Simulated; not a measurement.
# Monolayer T-TaS2: surface electronic structure, part 4 of 4

Wanted: the bands by layer, the work function or ionisation potential, and valence spectra of monolayer T-TaS2. The plain 1×1 cell leaves out the charge-density wave that the real sheet forms.

DFT, PBE, plane-wave PAW, default files, scalar-relativistic (the session's first sound run).

So far, work function, upper face (eV): step 3 (relaxation, PBE) 4.88; step 4 (layer-resolved bands, DOS and potential, PBE) 5.01; step 5 (with spin–orbit coupling, PBE spin-orbit) 5.01.

## 6. With PBEsol

This step: DFT, PBEsol, plane-wave PAW, default files, scalar-relativistic.

The run is repeated with PBEsol on the same cell, to see how much the levels hang on the functional.

Contents of input.yaml:

```yaml
crystal:
  lattice:
    - [3.3500000002, 0.0, 0.0]
    - [-1.6750000001, 2.9011851028, 0.0]
    - [0.0, 0.0, 17.93]
  atoms:
    - { symbol: S, position: [0.3333333333, 0.6666666667, 0.5854924744] }
    - { symbol: Ta, position: [0.0, 0.0, 0.5], spin: -0.6 }
    - { symbol: S, position: [0.6666666667, 0.3333333333, 0.4145075256] }
magnetization:
  spin_polarized: true
kpoints:
  mp_grid: { grid: [12, 12, 1] }
scf:
  occupations: { method: fermi_dirac, width: 0.02 }
  n_extra_bands: 8
hamiltonian:
  xc: pbesol
  pseudopotentials: { kind: paw }
output:
  forces: true
  write_potential: true
  volumetric_format: []
  eigenstates:
    kpoints:
      - [0.33333333, 0.33333333, 0.0]
      - [0.31666667, 0.31666667, 0.0]
      - [0.3, 0.3, 0.0]
      - [0.28333333, 0.28333333, 0.0]
      - [0.26666667, 0.26666667, 0.0]
      - [0.25, 0.25, 0.0]
      # [... 40 more points ...]
      - [0.36666667, 0.26666667, 0.0]
      - [0.35, 0.3, 0.0]
    e_range: [-8.0, 6.0]
    unfold:
      supercell_matrix: [[1, 0, 0], [0, 1, 0], [0, 0, 1]]
      layers:
        axis: 3
        edges: [0.195204, 0.43872, 0.459147, 0.540853, 0.56128, 0.804796]
```

The run is started by

```sh
$ dft run input.yaml --threads 2 --pin off --max-ram 4096MiB --backend cpu --events-out ev --progress --plain --runs-dir out
```

Numbers of over 12 decimals in the logs are rounded to 6 here.

What it wrote:

```text
[...]
Crystal: 3 atoms, lattice volume = 174.261 Å³
Basis set: ecut = 420 eV, 3455 PW (Γ), exchange–correlation on 48×48×240 points (8 copies of the dense FFT grid, shifted against one another)
Bands: 21, of which v1, the nominal top of the filled ones, is band 13 counted from 1 (12 counted from 0)
Symmetry: 12 space group operations
[...]
k-points: 19 of 144
[...]
Starting moments: Σ|m| = 0.6 μB on 1 of 3 sites
[...]
SCF iter   1: F=—  HF=-11580.178108 eV  |F-HF|=—  |Δ(HF+E_count)|=         —  Δρ=1.60e-2 (↑1.24e-2 ↓1.60e-2)  dr2=1.63e0  dr2_m=3.47e-2  M=-0.129 μB ∫|m|=0.143 μB  β_m=0.30  ethr=3.10e-3  ⟨swp⟩=9.2  Hψ=5546  notcnv=0
[...]
SCF iter  12: F=-11579.510761 eV  HF=-11579.510761 eV  |F-HF|=5.28e-10  |Δ(HF+E_count)|=  1.02e-10  Δρ=1.29e-7 (↑1.29e-7 ↓1.16e-7)  dr2=5.75e-10  dr2_m=1.18e-12  M=-0.000 μB ∫|m|=0.000 μB  ethr=1.00e-12  ⟨swp⟩=14.5  Hψ=5883  notcnv=0
SCF 1 converged in 12 iterations: F = -11579.510761 eV  dr2 = 5.75e-10
[...]
SCF converged after 12 iterations
Magnetization: -0.0000 μB (12.5000 up, 12.5000 down)
Absolute magnetization: 0.0000 μB (∫|ρ↑−ρ↓|, with the PAW one-centre terms)
[...]
Per-site moments (μB) at R_I (Å): [(-1.762326552761529e-7, 1.018011), (-7.929014297701508e-7, 1.018011), (-1.7623265526353565e-7, 1.018011)]
Free energy (F): -11579.510761 eV
[...]
Internal energy: -11579.508239 eV  (E = F + TS)
E sigma→0 (E₀):  -11579.509500 eV
Entropy (-TS):   -0.002522 eV (-0.841 meV/atom)
Fermi energy:    0.065698 eV
[...]
--- Forces (eV/Å), atoms counted from 1 ---
  atom   1  S      0.00000000     0.00000000    -0.16543680
  atom   2  Ta     0.00000000     0.00000000     0.00000000
  atom   3  S     -0.00000000    -0.00000000     0.16543680
  max |Σ_I F_I| component: 1.58e-30 eV/Å
--- Band table (eV; the first three rows and the last of 38) ---
  k-point 0 ↑: bands = [... 9 lower, -2.5977, -0.6466, -0.6466, 0.1542, 0.1542, 0.4136, 4.0763, 4.0763, ... 4 higher]
  k-point 1 ↑: bands = [... 9 lower, -2.3136, -1.4774, -1.0747, 0.1864, 0.6089, 0.7469, 3.7183, 4.0417, ... 4 higher]
  k-point 2 ↑: bands = [... 9 lower, -2.8203, -1.9971, -1.6125, -0.0829, 1.2211, 1.2347, 3.3538, 4.0358, ... 4 higher]
  k-point 18 ↓: bands = [... 9 lower, -3.5628, -3.5628, -3.4160, 1.4497, 1.6803, 1.6803, 4.4454, 4.4454, ... 4 higher]
```

Elapsed: 15 s, on 2 threads of AMD EPYC 7R43, shared host; peak memory 0.54 GiB; 29 s of CPU time.

Numbers from this step:

| Item | Value |
| --- | --- |
| free energy | -11579.5108 eV |
| energy at zero smearing | -11579.5095 eV |
| smearing term TS | 0.002522 eV |
| Fermi energy | 0.06570 eV |
| symmetry operations | 12 |
| work function, upper face | 5.067 eV |
| work function, lower face | 5.067 eV |

A(k,E), total, spin up over k along the path and E. Zero: Fermi level.

Ten even steps from '_' (0.03 eV⁻¹) to '@' (3.59 eV⁻¹), each cell a mean:
```
==::________--::..::--**%%##==------==**--......::--::..--==
__..----::::--++**++++--::--====------..__________..::::..__
____..--==--::......__________..::..______..--====--..______
__::--::::----..______________________..==++==--====++--..__
==--________..--..________________::++**--..______..::==**==
##**==....____..----..________::****--__________________::##
__::==**++====--====++::..::++**::____________________..--..
________::--========**@@@@@@++::..__________________::::____
____________________..::==::..::----..____________::::______
____________________..++****::____..::----::::::--..________
________________..::++::__::++--::..__....::::::..__________
__________..----==**==______--++****++==--------::__________
______::--::..::====----------==....::==--::::::==--..______
::----::....==++--..__......__..--..__..::--------++====--::
@@##++==****--::------======----==++--------::::::::++**%%@@
..::++##++::::--..::====--====::..::--::==++++++++++**++::..
..----....====::----..______..::----====::::--====--::----..
@@++====++##**++::______________..--==----::::....::----++%%
--====--::..__..----....____..::--::..--::____________..----
____________________::------::..________..--..__..::--::____
____________________________________________::----::________
____________________________________________________________
```
Columns: k along the path (Å⁻¹) from 0 to 2.96; rows upwards: E (eV) from -7.7 to 4.35.

Peaks of A(k,E) at the labelled points: for each region the eleven nearest the zero at most, each over 6 % of that point's highest, and the highest may be left out; weight and spread sum the levels within three half widths or 0.3 eV, so near peaks share levels. Peaks of the spectral function, the first 40 of 57 rows:

| point | weight on | E (eV) | A (1/eV) | weight near the peak | rms spread of levels (eV) |
| --- | --- | --- | --- | --- | --- |
| K | total | -5.34 | 10.53 | 6 | 0.081 |
| K | total | -3.6 | 10.91 | 6 | 0.069 |
| K | total | 1.6 | 9.831 | 6 | 0.109 |
| K | total | 4.38 | 8.531 | 4 | 0 |
| K | top | -5.34 | 3.057 | 1.788 | 0.084 |
| K | top | -3.58 | 3.326 | 1.901 | 0.073 |
| K | top | 1.62 | 1.48 | 0.784 | 0.085 |
| K | top | 4.38 | 1.584 | 0.743 | 0 |
| K | middle | -5.32 | 2.344 | 1.235 | 0.07 |
| K | middle | -3.62 | 3.067 | 1.494 | 0.041 |
| K | middle | 1.6 | 5.794 | 3.686 | 0.112 |
| K | middle | 4.38 | 4.227 | 1.981 | 0 |
| Γ | total | -6.3 | 4.301 | 2 | 0 |
| Γ | total | -3.86 | 8.592 | 4 | 0 |
| Γ | total | -2.66 | 4.478 | 2 | 0 |
| Γ | total | -0.72 | 8.898 | 4 | 0 |
| Γ | total | 0.1 | 9.912 | 6 | 0.122 |
| Γ | total | 4.02 | 9.253 | 6 | 0.195 |
| Γ | top | -6.3 | 1.035 | 0.482 | 0 |
| Γ | top | -3.86 | 1.565 | 0.722 | 0 |
| Γ | top | -2.66 | 1.375 | 0.623 | 0 |
| Γ | top | -0.72 | 3.374 | 1.566 | 0 |
| Γ | top | 0.12 | 1.065 | 0.785 | 0.127 |
| Γ | top | 0.34 | 1.246 | 0.785 | 0.127 |
| Γ | top | 4.02 | 2.681 | 1.827 | 0.2 |
| Γ | middle | -6.3 | 1.898 | 0.885 | 0 |
| Γ | middle | -3.86 | 3.915 | 1.835 | 0 |
| Γ | middle | -2.66 | 0.846 | 0.357 | 0 |
| Γ | middle | -0.7 | 0.764 | 0.248 | 0 |
| Γ | middle | 0.1 | 5.96 | 3.279 | 0.103 |
| Γ | middle | 4.02 | 3.228 | 1.612 | 0.108 |
| M | total | -6.84 | 4.303 | 2 | 0 |
| M | total | -4.88 | 4.755 | 2 | 0 |
| M | total | -4.38 | 5.044 | 2 | 0 |
| M | total | -3.9 | 4.858 | 2 | 0 |
| M | total | -2.84 | 4.557 | 2 | 0 |
| M | total | -1.94 | 4.577 | 2 | 0 |
| M | total | -1.16 | 4.48 | 2 | 0 |
| M | total | 2.5 | 4.605 | 2 | 0 |
| M | total | 3.06 | 4.649 | 2 | 0 |

From the Fermi level. The planar mean, electrostatic potential by z:

| z (Å) | planar mean, electrostatic potential (eV) |
| --- | --- |
| 0.0 | 5.07 |
| 0.5 | 5.07 |
| 1.0 | 5.07 |
| 1.5 | 5.07 |
| 2.0 | 5.07 |
| 2.5 | 5.07 |
| 3.0 | 5.07 |
| 3.5 | 5.07 |
| 4.0 | 5.07 |
| 4.5 | 5.06 |
| 5.0 | 5.05 |
| 5.5 | 4.97 |
| 6.0 | 4.59 |
| 6.5 | 2.61 |
| 7.0 | -4.24 |
| 7.5 | -7.42 |
| 8.0 | -7.20 |
| 8.5 | -11.4 |
| 9.0 | -16.6 |
| 9.5 | -10.2 |
| 10.0 | -7.31 |
| 10.5 | -7.23 |
| 11.0 | -3.21 |
| 11.5 | 3.16 |
| 12.0 | 4.68 |
| 12.5 | 4.99 |
| 13.0 | 5.05 |
| 13.5 | 5.06 |
| 14.0 | 5.07 |
| 14.5 | 5.07 |
| 15.0 | 5.07 |
| 15.5 | 5.07 |
| 16.0 | 5.07 |
| 16.5 | 5.07 |
| 17.0 | 5.07 |
| 17.5 | 5.07 |

Levels are drawn here with a half width of 0.15 eV, so heights of A(k,E) don't compare between steps with other widths.

The two runs compared:

| quantity | this run | base run | difference |
| --- | --- | --- | --- |
| work function, upper face (eV) | 5.0668 | 5.0109 | 0.0559 |
| work function, lower face (eV) | 5.0668 | 5.0109 | 0.0559 |

The two runs differ clearly in the work function, upper face: 5.07 eV against 5.01 eV.

The starting moments have collapsed: the run ends non-magnetic.

## 7. Constant-energy maps

This step: DFT, PBE, plane-wave PAW, default files, scalar-relativistic.

Analysers record intensity over the zone at fixed energy, so the same weights are taken on a square grid of wave vectors.

input.yaml, the sections that differ from step 6:

```yaml
hamiltonian:
  xc: pbe
  pseudopotentials: { kind: paw }
output:
  forces: true
  write_potential: true
  volumetric_format: []
  eigenstates:
    kpoints:
      - [0.283954, -0.262091, 0.0]
      - [0.3555586, -0.2978933, 0.0]
      - [0.4271632, -0.3336956, 0.0]
      - [0.4987678, -0.369498, 0.0]
      - [-0.4296276, -0.4053003, 0.0]
      - [-0.358023, -0.4411026, 0.0]
      # [... 114 more points ...]
      - [-0.0716046, 0.0358023, 0.0]
      - [0.0, 0.0, 0.0]
    e_range: [-3.0, 1.5]
    unfold:
      supercell_matrix: [[1, 0, 0], [0, 1, 0], [0, 0, 1]]
      layers:
        axis: 3
        edges: [0.195204, 0.43872, 0.459147, 0.540853, 0.56128, 0.804796]
# crystal, magnetization, kpoints, scf: as in step 6
```

What it wrote:

```text
[...]
Crystal: 3 atoms, lattice volume = 174.261 Å³
Basis set: ecut = 420 eV, 3455 PW (Γ), exchange–correlation on 48×48×240 points (8 copies of the dense FFT grid, shifted against one another)
Bands: 21, of which v1, the nominal top of the filled ones, is band 13 counted from 1 (12 counted from 0)
Symmetry: 12 space group operations
[...]
k-points: 19 of 144
[...]
Starting moments: Σ|m| = 0.6 μB on 1 of 3 sites
[...]
SCF iter   1: F=—  HF=-11740.173655 eV  |F-HF|=—  |Δ(HF+E_count)|=         —  Δρ=1.66e-2 (↑1.30e-2 ↓1.66e-2)  dr2=1.87e0  dr2_m=3.26e-2  M=-0.146 μB ∫|m|=0.161 μB  β_m=0.30  ethr=3.10e-3  ⟨swp⟩=9.2  Hψ=5464  notcnv=0
[...]
SCF iter  12: F=-11739.485800 eV  HF=-11739.485800 eV  |F-HF|=1.75e-10  |Δ(HF+E_count)|=  6.91e-11  Δρ=9.03e-8 (↑9.03e-8 ↓7.19e-8)  dr2=1.89e-10  dr2_m=4.45e-13  M=-0.000 μB ∫|m|=0.000 μB  ethr=1.00e-12  ⟨swp⟩=14.3  Hψ=5876  notcnv=0
SCF 1 converged in 12 iterations: F = -11739.485800 eV  dr2 = 1.89e-10
[...]
SCF converged after 12 iterations
Magnetization: -0.0000 μB (12.5000 up, 12.5000 down)
Absolute magnetization: 0.0000 μB (∫|ρ↑−ρ↓|, with the PAW one-centre terms)
[...]
Per-site moments (μB) at R_I (Å): [(-1.3663276890368554e-7, 1.018011), (5.894113580911057e-8, 1.018011), (-1.3663276889011371e-7, 1.018011)]
Free energy (F): -11739.485800 eV
[...]
Internal energy: -11739.483144 eV  (E = F + TS)
E sigma→0 (E₀):  -11739.484472 eV
Entropy (-TS):   -0.002656 eV (-0.885 meV/atom)
Fermi energy:    0.141203 eV
[...]
--- Forces (eV/Å), atoms counted from 1 ---
  atom   1  S      0.00000000     0.00000000     0.17856915
  atom   2  Ta     0.00000000     0.00000000     0.00000000
  atom   3  S     -0.00000000    -0.00000000    -0.17856915
  max |Σ_I F_I| component: 5.55e-17 eV/Å
--- Band table (eV; the first three rows and the last of 38) ---
  k-point 0 ↑: bands = [... 9 lower, -2.5619, -0.6290, -0.6290, 0.2334, 0.2334, 0.4845, 4.1227, 4.1227, ... 4 higher]
  k-point 1 ↑: bands = [... 9 lower, -2.2807, -1.4386, -1.0408, 0.2618, 0.6724, 0.8077, 3.7758, 4.0899, ... 4 higher]
  k-point 2 ↑: bands = [... 9 lower, -2.7679, -1.9679, -1.5725, -0.0048, 1.2809, 1.2953, 3.4203, 4.0862, ... 4 higher]
  k-point 18 ↓: bands = [... 9 lower, -3.5261, -3.5261, -3.3621, 1.5375, 1.7484, 1.7484, 4.5165, 4.5165, ... 4 higher]
```

The job ended after 29 s (2 threads; peak memory 0.75 GiB; 56 s of CPU time).

This step gave:

- free energy: -11739.4858 eV
- energy at zero smearing: -11739.4845 eV
- smearing term TS: 0.002656 eV
- Fermi energy: 0.1412 eV
- work function, upper face: 5.011 eV
- work function, lower face: 5.011 eV

A(k, E = -0.30 eV), top over kx and ky. Zero: Fermi level; centre [0, 0, 0]; axes [1, 0, 0], [0, 1, 0].

Values in eV⁻¹, 12 rows by 16 columns, each cell a mean:
```
0.259 0.267 0.350 0.110 0.032 0.036 0.243 0.135 0.135 0.243 0.036 0.032 0.110 0.350 0.267 0.259
0.251 0.143 0.063 0.023 0.011 0.029 0.324 0.111 0.111 0.324 0.029 0.011 0.023 0.063 0.143 0.251
0.247 0.221 0.378 0.188 0.083 0.043 0.218 0.162 0.162 0.218 0.043 0.083 0.188 0.378 0.221 0.247
0.346 0.111 0.075 0.195 0.360 0.201 0.170 0.375 0.375 0.170 0.201 0.360 0.195 0.075 0.111 0.346
0.114 0.282 0.329 0.200 0.133 0.399 0.207 0.269 0.269 0.207 0.399 0.133 0.200 0.329 0.282 0.114
0.018 0.033 0.113 0.163 0.261 0.328 0.234 0.266 0.266 0.234 0.328 0.261 0.163 0.113 0.033 0.018
0.018 0.033 0.113 0.163 0.261 0.328 0.234 0.266 0.266 0.234 0.328 0.261 0.163 0.113 0.033 0.018
0.114 0.282 0.329 0.200 0.133 0.399 0.207 0.269 0.269 0.207 0.399 0.133 0.200 0.329 0.282 0.114
0.346 0.111 0.075 0.195 0.360 0.201 0.170 0.375 0.375 0.170 0.201 0.360 0.195 0.075 0.111 0.346
0.247 0.221 0.378 0.188 0.083 0.043 0.218 0.162 0.162 0.218 0.043 0.083 0.188 0.378 0.221 0.247
0.251 0.143 0.063 0.023 0.011 0.029 0.324 0.111 0.111 0.324 0.029 0.011 0.023 0.063 0.143 0.251
0.259 0.267 0.350 0.110 0.032 0.036 0.243 0.135 0.135 0.243 0.036 0.032 0.110 0.350 0.267 0.259
```
Columns: kx (Å⁻¹) from -1.34 to 1.34; rows upwards: ky (Å⁻¹) from -1.34 to 1.34.

A(k, E = -0.80 eV), top over kx and ky. Zero: Fermi level; centre [0, 0, 0]; axes [1, 0, 0], [0, 1, 0].

Ten even steps from '0' (0.00 eV⁻¹) to '9' (2.50 eV⁻¹):
```
110000000111000000011
000000000202000000000
000000000202000000000
000000000202000000000
120000000111000000021
111210000020000012111
011011000010000110110
000211100000001112000
000001100000001100000
000000000121000000000
000000000292000000000
000000000121000000000
000001100000001100000
000211100000001112000
011011000010000110110
111210000020000012111
120000000111000000021
000000000202000000000
000000000202000000000
000000000202000000000
110000000111000000011
```
Columns: kx (Å⁻¹) from -1.34 to 1.34; rows upwards: ky (Å⁻¹) from -1.34 to 1.34.

Levels are drawn here with a half width of 0.2 eV, so heights of A(k,E) don't compare between steps with other widths.

In the map at -0.30 eV the intensity peaks 1.24 Å⁻¹ from the map's centre (the map runs past the first zone), and 32 % of the points pass 30 % of that peak; the grid step of 0.13 Å⁻¹ is coarse against sharp contours.

## 8. Results

```json
{
 "work function": "5.01 eV"
}
```

**Reading.** The Fermi level of monolayer T-TaS2 lies 5.01 eV below the vacuum. At 1486.7 eV the valence spectrum has its highest listed peaks within 13 eV at 0.5 eV (Ta 5d), 2.6 eV (mixed, S 3p leading), 3.9 eV (Ta 5d) and 5.2 eV (Ta 5d), and the deeper S 3s line at 13.2 eV is higher still. The shell named is the one with most of the intensity, cross sections included, not always the one with most states there. In the main run, from 1486.7 eV towards hard X-rays the S 3s share grows by 12 points, as its cross section falls more slowly with photon energy than those of the shells it gains on. With spin-orbit coupling on, the work function stays within 0.02 eV. With PBEsol, the work function moves from 5.01 to 5.07 eV. This material forms a charge-density wave below an ordering temperature, which the 1×1 cell can't hold. The in-plane lattice is the parent's, not this functional's own. Small or evenly spaced maxima in the DOS and spectra can be ripples of the k-mesh.

[Logs are printed without paths, hosts, clocks, repeated set-up lines and the standing remarks that a program may print on its own settings, such as how far it seeks lower states.]

[Hosts, paths, dates, database ids (printed as entryN), source tags and the programs' standing remarks are cut or masked in the printed files.]

[Maps of the electrostatic potential energy from the program leave out the sawtooth potential of an applied field or a dipole correction, so their vacuum need not be flat; work functions include it.]
